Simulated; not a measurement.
# H_i (bond centre, by P) in BP (F-43m), charge 0

How does the lattice of BP (F-43m) respond to H_i (bond centre, by P) at charge 0, and which states lie at the filling edge? The model is a cell of 54 host atoms with 1 H put in.

Program: an electronic-structure code. Level of theory: plane-wave PAW DFT, r2SCAN; relaxation and single points of a defect supercell. Results are calculated unless marked as measured.

**1. The structure**

The cell holds 55 atoms: 27 B, 27 P and 1 H. Its edges and angles: a = 9.623 Å, b = 9.623 Å, c = 9.623 Å, α = 60.0°, β = 60.0°, γ = 60.0°. It derives from BP (space group F-43m). Nearest the centre at fractional (0.292, 0.625, 0.625): H55 at 0.00 Å, B35 at 0.98 Å, P10 at 0.98 Å, P28 at 2.47 Å, P16 at 2.47 Å, P12 at 2.47 Å, B29 at 2.47 Å, B33 at 2.47 Å.

As a file:

```xyz
55
Lattice="0.0000 6.8046 6.8046 6.8046 0.0000 6.8046 6.8046 6.8046 0.0000" Properties=species:S:1:pos:R:3 pbc="T T T"
B     0.0000    0.0000    0.0000
P     3.4023    3.4023    3.4023
B     2.2682    2.2682    0.0000
P     5.6705    5.6705    3.4023
B     4.5364    4.5364    0.0000
P     7.9386    7.9386    3.4023
B     2.2682    0.0000    2.2682
P     5.6705    3.4023    5.6705
B     4.5364    2.2682    2.2682
P     7.9386    5.6705    5.6705
B     6.8046    4.5364    2.2682
P    10.2068    7.9386    5.6705
B     4.5364    0.0000    4.5364
P     7.9386    3.4023    7.9386
B     6.8046    2.2682    4.5364
P    10.2068    5.6705    7.9386
B     9.0727    4.5364    4.5364
P    12.4750    7.9386    7.9386
B     0.0000    2.2682    2.2682
P     3.4023    5.6705    5.6705
B     2.2682    4.5364    2.2682
P     5.6705    7.9386    5.6705
B     4.5364    6.8046    2.2682
P     7.9386   10.2068    5.6705
B     2.2682    2.2682    4.5364
P     5.6705    5.6705    7.9386
B     4.5364    4.5364    4.5364
P     7.9386    7.9386    7.9386
B     6.8046    6.8046    4.5364
P    10.2068   10.2068    7.9386
B     4.5364    2.2682    6.8046
P     7.9386    5.6705   10.2068
B     6.8046    4.5364    6.8046
P    10.2068    7.9386   10.2068
B     9.0727    6.8046    6.8046
P    12.4750   10.2068   10.2068
B     0.0000    4.5364    4.5364
P     3.4023    7.9386    7.9386
B     2.2682    6.8046    4.5364
P     5.6705   10.2068    7.9386
B     4.5364    9.0727    4.5364
P     7.9386   12.4750    7.9386
B     2.2682    4.5364    6.8046
P     5.6705    7.9386   10.2068
B     4.5364    6.8046    6.8046
P     7.9386   10.2068   10.2068
B     6.8046    9.0727    6.8046
P    10.2068   12.4750   10.2068
B     4.5364    4.5364    9.0727
P     7.9386    7.9386   12.4750
B     6.8046    6.8046    9.0727
P    10.2068   10.2068   12.4750
B     9.0727    9.0727    9.0727
P    12.4750   12.4750   12.4750
H     8.5057    6.2375    6.2375
```

Known beforehand: the electronic dielectric constant, 9.31, and the static one, 9.42, computed on the host (DFPT, PBEsol, on the r2SCAN cell), and a cell off the functional's own equilibrium shifts the ionic part.

The cell's shortest repeat is 9.6 Å.

Spin is on, and the cell's moment is fixed at 1 μB.

**2. Geometry, r2SCAN**

Random displacements of about 0.05 Å break the site symmetry at the start, so that the relaxation can reach a distorted minimum if there is one. Forces are taken on a 2×2×2 shifted mesh. The electron count is odd, so at least one spin is unpaired; this run locks the moment at 1 μB.

q0_M1.relax/input.yaml

```yaml
crystal:
  lattice:
    - [0.0, 2.26818541, 2.26818541]
    - [2.26818541, 0.0, 2.26818541]
    - [2.26818541, 2.26818541, 0.0]
  atoms:
    - { symbol: B, position: [0.0, 0.0, 0.0] }
    - { symbol: P, position: [0.75, 0.75, 0.75] }
  supercell: [3, 3, 3]
  defects: [{ interstitial: { symbol: H, position: [0.291667, 0.625, 0.625] } }]
basis:
  ecutwfc: 500
  xc_grid: 2
hamiltonian:
  xc: r2scan
  pseudopotentials: { kind: paw, paw: { folder: soft_1 } }
kpoints:
  mp_grid: { grid: [2, 2, 2], shift: [0.5, 0.5, 0.5] }
magnetization:
  spin_polarized: true
  initial_magnetization: 1
  spin_locking: { lock_magnetization: hard }
scf:
  occupations: { method: fixed }
  max_iter: 100
output:
  forces: true
  charged_corrections: { epsilon: 9.31, static_epsilon: 9.42 }
relax:
  f_tol: 0.02
  max_steps: 80
  random_displacement: { amplitude: 0.05, seed: 5828 }
checkpoint:
  write: "../q0_M1.relax.run"
  compress: false
  write_wavefunctions: true
  write_every: 100000
```

Launch:

```
$ dft run input.yaml --threads 4 --pin off --max-ram 7536MiB --backend cpu --events-out ev --progress --plain --runs-dir out
```

Numbers of over 12 decimals in the logs are rounded to 6 here.

Log:

```text
[... repeated set-up lines and file paths are left out, and long positions are rounded to six places ...]
Warning: This run holds its total moment fixed (magnetization.spin_locking.lock_magnetization: hard) and mixes its density by anderson or broyden (scf.mixing.algorithm, typed or taken by auto). [...]
Engine: dft, x86_64-unknown-linux-gnu
Pseudopotentials: kind: paw
Pseudopotential: B, paw, valence charge 3, recommended cutoff 500 eV (meta_gga), soft_1/B.paw
Pseudopotential: P, paw, valence charge 5, recommended cutoff 500 eV (meta_gga), soft_1/P.paw
Pseudopotential: H, paw, valence charge 1, recommended cutoff 500 eV (meta_gga), soft_1/H.paw
Functional definition: r2SCAN
  parameter k0 = 0.174
  parameter k1 = 0.065
  parameter a1 = 4.9479
  exchange = r2scan_x(k0 = k0, k1 = k1, a1 = a1)
  correlation = r2scan_c
Crystal: 55 atoms, lattice volume = 630.129 Å³
Basis set: ecut = 500 eV, 16049 PW (Γ), exchange–correlation on 144×144×144 points (8 copies of the dense FFT grid, shifted against one another)
Bands: 164, of which v1, the nominal top of the filled ones, is band 109 counted from 1 (108 counted from 0)
Symmetry: 1 space group operations
k-points: 4 of 8 (time reversal used)
Non-local potential: B, projectors of the file, l = 0: 2, l = 1: 2, l = 2: 1
Non-local potential: P, projectors of the file, l = 0: 2, l = 1: 2, l = 2: 1
Non-local potential: H, projectors of the file, l = 0: 2, l = 1: 1
PAW form: soft (Blöchl's): semilocal exchange-correlation on the pseudo side does not see the compensation charge
PAW frozen core: B, regenerated for the run's functional (the file was generated under x = pbe(κ = 0.804, μ = 0.219515), c = pbe(β = 0.066725))
PAW frozen core: P, regenerated for the run's functional (the file was generated under x = pbe(κ = 0.804, μ = 0.219515), c = pbe(β = 0.066725))
PAW one-centre angular grid: B, 302 points (default); XC on 223 of its mesh's 2233 points in the sphere
PAW one-centre angular grid: P, 302 points (default); XC on 160 Gauss nodes
PAW one-centre angular grid: H, 302 points (default); XC on 160 Gauss nodes
Initial density: superposition of atomic densities (chi_scale 0.1, normalization cell)
Starting moments: Σ|m| = 1 μB on 55 of 55 sites
Initial wavefunctions: pseudopotential atomic-orbital guess
Functional: x = r2scan, c = r2scan; τ floored in thin density (d = 2e-4 eV/Å³)
SCF iter   1: F=—  HF=-24764.619901 eV  |F-HF|=—  |Δ(HF+E_count)|=         —  Δρ=4.47e-2 (↑4.41e-2 ↓4.47e-2)  dr2=5.10e1  dr2_τ=1.50e0  dr2_m=2.03e-3  M=1.000 μB ∫|m|=1.000 μB  β_m=1.20  ethr=3.10e-3  ⟨swp⟩=5.8  Hψ=4654  notcnv=0  defer=406
preconditioner: auto → Resta (q_TF=auto, 2.284 Å⁻¹)  ε∞=4.5  [insulator: Δε(μ)=0.041 eV  Ē_g=11.673 eV  n_scr=136 (ndim 8)  ℏωp=21.7 eV  f_vac=0.000  ε∞_Penn≈4.5]
spin=Collinear: Resta preconditioning applied to the charge; magnetization (m = ρ↑ − ρ↓) channel mixes plain (no charge-response kernel on spin).
SCF iter   2: F=—  HF=-24757.775321 eV  |F-HF|=—  |Δ(HF+E_count)|=    6.84e0  Δρ=3.09e-2 (↑3.08e-2 ↓3.09e-2)  dr2=2.31e1  dr2_τ=6.33e-2  dr2_m=8.21e-5  M=1.000 μB ∫|m|=1.005 μB  β_m=1.20  ethr=3.10e-3  ⟨swp⟩=2.0  Hψ=2139  notcnv=0  defer=405  κ⁻¹=1.0e0(r=1)
SCF iter   3: F=—  HF=-24754.257778 eV  |F-HF|=—  |Δ(HF+E_count)|=    3.52e0  Δρ=1.06e-2 (↑1.06e-2 ↓1.06e-2)  dr2=2.54e0  dr2_τ=1.15e-2  dr2_m=4.08e-5  M=1.000 μB ∫|m|=1.021 μB  β_m=1.20  ethr=3.10e-3  ⟨swp⟩=2.8  Hψ=1867  notcnv=0  defer=421  κ⁻¹=6.2e-2(r=2)
SCF iter   4: F=—  HF=-24754.140891 eV  |F-HF|=—  |Δ(HF+E_count)|=   1.17e-1  Δρ=5.22e-3 (↑5.22e-3 ↓5.17e-3)  dr2=7.10e-1  dr2_τ=2.05e-3  dr2_m=2.06e-5  M=1.000 μB ∫|m|=1.015 μB  β_m=1.20  ethr=1.17e-3  ⟨swp⟩=2.5  Hψ=1605  notcnv=0  defer=424  κ⁻¹=6.6e-3(r=3)
SCF iter   5: F=—  HF=-24754.109206 eV  |F-HF|=—  |Δ(HF+E_count)|=   3.17e-2  Δρ=1.17e-3 (↑1.17e-3 ↓9.52e-4)  dr2=1.57e-2  dr2_τ=6.24e-4  dr2_m=1.64e-4  M=1.000 μB ∫|m|=1.013 μB  β_m=1.20  ethr=3.27e-4  ⟨swp⟩=2.0  Hψ=1815  notcnv=0  defer=427  κ⁻¹=7.2e-5(r=4)
SCF iter   6: F=—  HF=-24754.112617 eV  |F-HF|=—  |Δ(HF+E_count)|=   3.41e-3  Δρ=7.27e-4 (↑6.38e-4 ↓7.27e-4)  dr2=5.94e-3  dr2_τ=1.23e-4  dr2_m=3.76e-5  M=1.000 μB ∫|m|=1.026 μB  β_m=1.20  ethr=7.21e-6  ⟨swp⟩=3.5  Hψ=1997  notcnv=0  defer=428  κ⁻¹=5.8e-5(r=5)
SCF iter   7: F=—  HF=-24754.115721 eV  |F-HF|=—  |Δ(HF+E_count)|=   3.10e-3  Δρ=2.01e-4 (↑1.48e-4 ↓2.01e-4)  dr2=4.47e-4  dr2_τ=5.48e-6  dr2_m=1.76e-5  M=1.000 μB ∫|m|=1.026 μB  β_m=1.20  ethr=2.74e-6  ⟨swp⟩=2.0  Hψ=2196  notcnv=0  defer=428  κ⁻¹=1.3e-5(r=6)
SCF iter   8: F=—  HF=-24754.116006 eV  |F-HF|=—  |Δ(HF+E_count)|=   2.85e-4  Δρ=8.73e-5 (↑8.73e-5 ↓8.31e-5)  dr2=1.22e-4  dr2_τ=9.66e-7  dr2_m=3.20e-7  M=1.000 μB ∫|m|=1.020 μB  β_m=1.20  ethr=2.06e-7  ⟨swp⟩=2.5  Hψ=1738  notcnv=0  defer=428  κ⁻¹=3.2e-6(r=7)
SCF iter   9: F=—  HF=-24754.116050 eV  |F-HF|=—  |Δ(HF+E_count)|=   4.37e-5  Δρ=2.81e-5 (↑2.81e-5 ↓2.53e-5)  dr2=8.11e-6  dr2_τ=2.31e-7  dr2_m=5.95e-7  M=1.000 μB ∫|m|=1.020 μB  β_m=1.20  ethr=4.61e-9  ⟨swp⟩=3.5  Hψ=4374  notcnv=0  κ⁻¹=4.4e-7(r=8)
SCF iter  10: F=—  HF=-24754.116051 eV  |F-HF|=—  |Δ(HF+E_count)|=   7.35e-7  Δρ=1.26e-5 (↑1.22e-5 ↓1.26e-5)  dr2=2.01e-6  dr2_τ=1.06e-7  dr2_m=3.03e-8  M=1.000 μB ∫|m|=1.020 μB  β_m=1.20  ethr=3.74e-9  ⟨swp⟩=3.6  Hψ=3517  notcnv=0  κ⁻¹=8.1e-8(r=8)
SCF iter  11: F=-24754.116050 eV  HF=-24754.116050 eV  |F-HF|=1.04e-7  |Δ(HF+E_count)|=   9.55e-7  Δρ=4.31e-6 (↑4.31e-6 ↓4.19e-6)  dr2=2.15e-7  dr2_τ=2.05e-8  dr2_m=9.71e-9  M=1.000 μB ∫|m|=1.020 μB  ethr=9.29e-10  ⟨swp⟩=3.5  Hψ=3084  notcnv=0
SCF 1 converged in 11 iterations: F = -24754.116050 eV  dr2 = 2.15e-7
  greatest PAW one-centre occupation: 0.783 electrons in one spin orbital (limit 2), on the P atom at site 9 (counted from 0), in its partial waves of l = 0
relax step   1: F+E_penalty+E_count = -24754.11604953 eV  Δ(F+E_penalty+E_count) = +0.000e0 eV  max|allowed force component| = 2.215e1 eV/Å  Δτ_max = 0.0000 Å  (11 SCF iters, dr2 threshold 1.00e-5 eV, accepted)
[... the SCF cycles and remarks between the steps are left out from here to the last step ...]
relax step   2: F+E_penalty+E_count = -24760.33561796 eV  Δ(F+E_penalty+E_count) = -6.220e0 eV  max|allowed force component| = 8.951e0 eV/Å  Δτ_max = 0.1330 Å  (8 SCF iters, dr2 threshold 1.00e-4 eV, accepted)
relax step   3: F+E_penalty+E_count = -24762.91738322 eV  Δ(F+E_penalty+E_count) = -2.582e0 eV  max|allowed force component| = 3.933e0 eV/Å  Δτ_max = 0.1946 Å  (9 SCF iters, dr2 threshold 1.00e-4 eV, accepted)
relax step   4: F+E_penalty+E_count = -24763.58478668 eV  Δ(F+E_penalty+E_count) = -6.674e-1 eV  max|allowed force component| = 1.127e0 eV/Å  Δτ_max = 0.2000 Å  (7 SCF iters, dr2 threshold 1.00e-4 eV, accepted)
relax step   5: F+E_penalty+E_count = -24763.69874877 eV  Δ(F+E_penalty+E_count) = -1.140e-1 eV  max|allowed force component| = 5.342e-1 eV/Å  Δτ_max = 0.1400 Å  (7 SCF iters, dr2 threshold 1.00e-4 eV, accepted)
relax step   6: F+E_penalty+E_count = -24763.73991326 eV  Δ(F+E_penalty+E_count) = -4.116e-2 eV  max|allowed force component| = 2.448e-1 eV/Å  Δτ_max = 0.0580 Å  (7 SCF iters, dr2 threshold 2.34e-5 eV, accepted)
relax step   7: F+E_penalty+E_count = -24763.74402011 eV  Δ(F+E_penalty+E_count) = -4.107e-3 eV  max|allowed force component| = 2.027e-1 eV/Å  Δτ_max = 0.0589 Å  (7 SCF iters, dr2 threshold 1.26e-5 eV, accepted)
relax step   8: F+E_penalty+E_count = -24763.75214225 eV  Δ(F+E_penalty+E_count) = -8.122e-3 eV  max|allowed force component| = 1.868e-2 eV/Å  Δτ_max = 0.0277 Å  (7 SCF iters, dr2 threshold 8.62e-6 eV, accepted)
iter 1 solved again at ethr=1.62e-10 eV; its pass at ethr=3.10e-3 eV (dr2=3.51e-7 eV) is discarded
SCF iter   1: F=—  HF=-24763.752142 eV  |F-HF|=—  |Δ(HF+E_count)|=         —  Δρ=4.23e-6 (↑4.16e-6 ↓4.23e-6)  dr2=3.51e-7  dr2_τ=2.62e-9  dr2_m=8.84e-10  M=1.000 μB ∫|m|=1.152 μB  β_m=1.20  ethr=1.62e-10  ⟨swp⟩=1.0  Hψ=3088  notcnv=0  defer=427
SCF iter   2: F=—  HF=-24763.752142 eV  |F-HF|=—  |Δ(HF+E_count)|=   6.13e-8  Δρ=3.17e-6 (↑3.13e-6 ↓3.17e-6)  dr2=1.98e-7  dr2_τ=1.35e-9  dr2_m=7.82e-11  M=1.000 μB ∫|m|=1.152 μB  β_m=1.20  ethr=1.62e-10  ⟨swp⟩=1.5  Hψ=929  notcnv=0  defer=427  κ⁻¹=1.0e0(r=1)
SCF iter   3: F=—  HF=-24763.752142 eV  |F-HF|=—  |Δ(HF+E_count)|=   9.83e-8  Δρ=6.91e-7 (↑6.91e-7 ↓6.83e-7)  dr2=1.40e-8  dr2_τ=1.96e-10  dr2_m=3.41e-10  M=1.000 μB ∫|m|=1.152 μB  β_m=1.20  ethr=4.61e-11  ⟨swp⟩=2.5  Hψ=3981  notcnv=0  κ⁻¹=8.7e-3(r=2)
SCF iter   4: F=-24763.752142 eV  HF=-24763.752142 eV  |F-HF|=9.46e-11  |Δ(HF+E_count)|=   4.54e-9  Δρ=4.18e-7 (↑4.18e-7 ↓4.13e-7)  dr2=5.69e-9  dr2_τ=4.62e-11  dr2_m=4.31e-11  M=1.000 μB ∫|m|=1.152 μB  ethr=6.43e-12  ⟨swp⟩=2.6  Hψ=2545  notcnv=0
SCF 9 converged in 4 iterations: F = -24763.752142 eV  dr2 = 5.69e-9
relax step   9: F+E_penalty+E_count = -24763.75214231 eV  Δ(F+E_penalty+E_count) = -6.453e-8 eV  max|allowed force component| = 1.870e-2 eV/Å  Δτ_max = 0.0000 Å  (4 SCF iters, accepted)
NSCF: frozen V_eff on 4 k-points
the band table was solved once a step of the walk had ended and its energy, with any forces and stress, was formed, with the checks that follow a solve (7934 applications of the Hamiltonian). They found nothing against the state; [...]
iter 1 solved again at ethr=2.61e-12 eV; its pass at ethr=3.10e-3 eV (dr2=5.66e-9 eV) is discarded
SCF iter   1: F=—  HF=-24763.752142 eV  |F-HF|=—  |Δ(HF+E_count)|=         —  Δρ=4.17e-7 (↑4.17e-7 ↓4.14e-7)  dr2=5.64e-9  dr2_τ=4.63e-11  dr2_m=4.31e-11  M=1.000 μB ∫|m|=1.152 μB  β_m=1.20  ethr=2.61e-12  ⟨swp⟩=1.0  Hψ=3656  notcnv=0
SCF iter   2: F=-24763.752142 eV  HF=-24763.752142 eV  |F-HF|=4.51e-10  |Δ(HF+E_count)|=  5.97e-10  Δρ=3.18e-7 (↑3.14e-7 ↓3.18e-7)  dr2=3.14e-9  dr2_τ=1.30e-11  dr2_m=2.10e-12  M=1.000 μB ∫|m|=1.152 μB  ethr=2.60e-12  ⟨swp⟩=2.0  Hψ=2196  notcnv=0
SCF 10 converged in 2 iterations: F = -24763.752142 eV  dr2 = 3.14e-9
NSCF: frozen V_eff on 4 k-points
the band table was solved once a step of the walk had ended and its energy, with any forces and stress, was formed, with the checks that follow a solve (4899 applications of the Hamiltonian). They found nothing against the state; [...]
SCF converged after 2 iterations
Stability not checked: this state was not tested for a lower state beside it, because the mixer in use, unlike msr1, does not test its closes by its own steps (another_mixer; see scf.mixing.algorithm and scf.lower_state_search)
Magnetization: 1.0000 μB (109.0000 up, 108.0000 down)
Absolute magnetization: 1.1552 μB (∫|ρ↑−ρ↓|, with the PAW one-centre terms)
Spin contamination: 0.0067 ħ² per cell (⟨S²⟩ above its minimum at these occupations)
Per-site moments (μB) at R_I (Å): [(0.000586075, 0.809374), (0.000120856, 0.810251), (0.00203376, 0.809510), [... 52 left out ...]
Free energy (F): -24763.752142 eV
Harris-Foulkes:  -24763.752142 eV  (|F-HF|=4.51e-10)
Internal energy: -24763.752142 eV  (E = F + TS)
E sigma→0 (E₀):  -24763.752142 eV
Fermi energy:    10.066825 (↑ 10.066825, ↓ 8.968560) eV
--- Per-component energies (eV) ---
  E_band       = 514.299906
  E_kinetic    = 3287.217848
  E_local      = -1663.960532  (includes V_loc(G=0)·N_el)
  E_nonlocal   = 1051.104602
  E_hartree    = 472.832252
  E_xc         = -2754.521844
  E_vxc        = -2962.602969  (∫ρ·V_xc dr)
  E_paw        = -17433.240824  (= ΣΔE_a)
  E_vpaw       = -277.673633  (= ΣTr[D̂ρ^β])
  E_aug_tail   = -0.000079  (compensation charges beyond the density's cutoff)
  E_vtau       = 134.550299  (kinetic-family band-sum trace: ∫τ·v_τ [+ j·A + Jᵃ·Aᵃ] dr)
  E_ewald      = -7720.232885
  E_core_change = -2.950681  (= ΣΔE_core)
  E_smearing   = -0.000000  (= −TS)
  E_closure    = 0.000000  (closes the sum)
  Σ components = -24763.752142   (vs F -24763.752142, Δ=0.00e0)
--- Forces (eV/Å), atoms counted from 1 ---
  atom   1  B     -0.00019554     0.00006020     0.00017903
  atom   2  P     -0.00293500    -0.00043351     0.00041364
  [... 7 atoms left out ...]
  atom  10  P      0.00689126     0.00471140     0.00581542
  [... 1 atom left out ...]
  atom  12  P      0.00108335     0.00240184     0.00558243
  [... 3 atoms left out ...]
  atom  16  P      0.00213496     0.00659537     0.00269490
  atom  17  B      0.00339934     0.00441229     0.00614257
  [... 10 atoms left out ...]
  atom  28  P      0.00548138     0.00165574     0.00094852
  atom  29  B      0.00811697     0.00508682     0.00585129
  [... 3 atoms left out ...]
  atom  33  B      0.00793464     0.00433584     0.00436607
  [... 1 atom left out ...]
  atom  35  B     -0.00732806    -0.00628064    -0.00663751
  [... 11 atoms left out ...]
  atom  47  B     -0.00409067     0.00079106     0.00056111
  [... 7 atoms left out ...]
  atom  55  H      0.01734255     0.01246804     0.01517963
  max |Σ_I F_I| component: 2.61e-3 eV/Å
--- Band table (eV; the first three rows and the last of 8) ---
  k-point 0 ↑: bands = ["-7.0025", "-5.9811", "-5.4429", "-5.2638", [... 156 left out ...] "15.7686", "15.7686", "16.4479", "16.8137"]
  k-point 1 ↑: bands = ["-6.6668", "-6.3065", "-5.9673", "-5.6501", [... 156 left out ...] "15.7135", "15.7899", "15.8296", "15.8678"]
  [... further k-points left out ...]
--- Relaxed structure (9 steps of the walk, 9 accepted, 0 SCFs on fresh bases) ---
  F+E_penalty+E_count = -24763.75214231 eV   max|allowed force component| = 1.870e-2 eV/Å
  atoms:
    - { symbol: B, position: [0.000128, 0.000521, 0.000103] }
    - { symbol: P, position: [0.250048, 0.249890, 0.249466] }
    [... 7 atoms left out ...]
    - { symbol: P, position: [0.229214, 0.562901, 0.562517] }
    [... 1 atom left out ...]
    - { symbol: P, position: [0.250846, 0.584603, 0.920943] }
    [... 3 atoms left out ...]
    - { symbol: P, position: [0.250826, 0.921296, 0.584159] }
    - { symbol: B, position: [-0.007238, 0.667403, 0.667002] }
    [... 10 atoms left out ...]
    - { symbol: P, position: [0.587654, 0.584616, 0.584192] }
    - { symbol: B, position: [0.333652, 0.326400, 0.666960] }
    [... 3 atoms left out ...]
    - { symbol: B, position: [0.333675, 0.667385, 0.326047] }
    [... 1 atom left out ...]
    - { symbol: B, position: [0.347060, 0.680733, 0.680362] }
    [... 11 atoms left out ...]
    - { symbol: B, position: [0.665612, 0.334586, 0.667175] }
    [... 7 atoms left out ...]
    - { symbol: H, position: [0.295670, 0.628255, 0.628518] }
```

Run time: 6.5 min. Hardware: 4 threads of Intel Xeon Platinum 8259CL at 2.50GHz (Skylake/Cascade Lake), shared host; peak memory 3.6 GiB; 25 min of CPU time.

Step by step:

| step | energy less that of the first step (eV) | largest force component (eV/Å) |
| --- | --- | --- |
| 1 | 0.0000 | 22.1512 |
| 2 | -6.2196 | 8.9513 |
| 3 | -8.8013 | 3.9332 |
| 4 | -9.4687 | 1.1266 |
| 5 | -9.5827 | 0.5342 |
| 6 | -9.6239 | 0.2448 |
| 7 | -9.6280 | 0.2027 |
| 8 | -9.6361 | 0.0187 |
| 9 | -9.6361 | 0.0187 |

The atoms that moved most (Å, from the sites as typed, ahead of the random displacement, the mean shift of all atoms taken out):

| atom | dx | dy | dz | length |
| --- | --- | --- | --- | --- |
| P10 | -0.282 | -0.282 | -0.282 | 0.488 |
| B35 | 0.188 | 0.188 | 0.188 | 0.325 |
| H55 | 0.045 | 0.052 | 0.048 | 0.084 |
| B29 | -0.047 | 0.005 | -0.047 | 0.066 |
| B33 | -0.046 | -0.046 | 0.006 | 0.065 |
| B17 | 0.006 | -0.046 | -0.046 | 0.065 |
| P28 | 0.013 | 0.036 | 0.037 | 0.053 |
| P12 | 0.036 | 0.036 | 0.013 | 0.053 |

The largest force component ends at 0.0187 eV/Å, within the tolerance of 0.02 eV/Å. The energy fell by 9.64 eV, counted from the randomly displaced start.

Neighbours of H55 at the end:

| atom | distance (Å) |
| --- | --- |
| B35 | 1.223 |
| P10 | 1.554 |
| P28 | 2.460 |
| P12 | 2.463 |
| P16 | 2.467 |
| B29 | 2.590 |
| B33 | 2.593 |
| B17 | 2.596 |

Among the bonds that opened: P10–B35 1.96 to 2.78 Å.

(Part 1 of 2 ends here.)

[Logs are printed without paths, hosts, clocks, repeated set-up lines and the standing remarks that a program may print on its own settings, such as how far it seeks lower states.]

[Hosts, paths, dates, database ids (printed as entryN), source tags and the programs' standing remarks are cut or masked in the printed files.]

[A defect's name tells the site on which it was built; relaxed atoms can leave that site.]

[For some hosts the program warned that the k-mesh of the response run may be too coarse for force constants and the static dielectric constant; such warnings are not shown here.]
